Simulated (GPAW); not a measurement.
Two runs on Mg2Ge (Fm-3m).

The database entry behind the starting cell differs from later determinations by our own check (0.1 to 0.3 % short, probably kX units), so it need not match the best structure at ambient conditions.

The structure is cubic, space group Fm-3m (No. 225). Conventional cell: a = 6.378 Å, b = 6.378 Å, c = 6.378 Å, α = 90.00°, β = 90.00°, γ = 90.00°. Nearest to Mg lie 4 Ge at 2.76 Å. Ge has 8 Mg at 2.76 Å nearest. Farther neighbours are not listed.

```
Mg Ge
1.0
     0.00000    3.18900    3.18900
     3.18900    0.00000    3.18900
     3.18900    3.18900    0.00000
Mg Ge
2 1
Direct
  0.25000 0.25000 0.25000
  0.75000 0.75000 0.75000
  0.00000 0.00000 0.00000
```

The cell and positions come from the Crystallography Open Database and are kept as given unless a step says otherwise.

The first (GPAW, G0W0 on LDA, PAW, 4×4×4 mesh, 270 bands, screening to 150 eV, Godby-Needs plasmon pole) moved the gap on the mesh from 0.11 eV to 0.42 eV.

What gap does the second give (GPAW, G0W0 on LDA, PAW, 4×4×4 mesh, 270 bands, screening to 150 eV, full frequency, Hilbert transform)?

0.46 eV, that is +0.04 eV from the first. These two treatments agree here; that need not hold for other pole counts or grids.

These stock PAW sets were not made for GW; the filled d or f shell of Ge lies in the frozen core, which bears on start and correction.

In the G0W0 run levels were corrected at 2 k points alone, so a gap called «on the mesh» is the least over those, and an edge elsewhere would be missed.

Wall times in the study that this comes from, which may hold more runs than are used here (GPAW, LDA, Mg2Ge, 3 atoms, k-mesh 4×4×4, cutoff 450 eV), all on 4 MPI ranks of Arm Neoverse V2, shared host:

| run | bands | screening cutoff | frequencies | wall time |
| --- | --- | --- | --- | --- |
| states at fixed density | 280 | – | – | 8.5 s |
| G0W0 | 270 | 150 eV | plasmon pole | 1.7 min |
| G0W0 | 270 | 150 eV | full frequency | 4 min |

Each time is that of one step. Some steps read the files of earlier runs, which need not all be listed here.

[Paths, hosts, dates, memory and timing lines, banners, echoed tables and standing remarks are left out of the program output.]

[Logs are printed without paths, hosts, clocks, repeated set-up lines and the standing remarks that a program may print on its own settings, such as how far it seeks lower states.]

[Runs of the session that timed out or met a known fault of the program may be left out.]

[Hosts, paths, dates, database ids (printed as entryN), source tags and the programs' standing remarks are cut or masked in the printed files.]
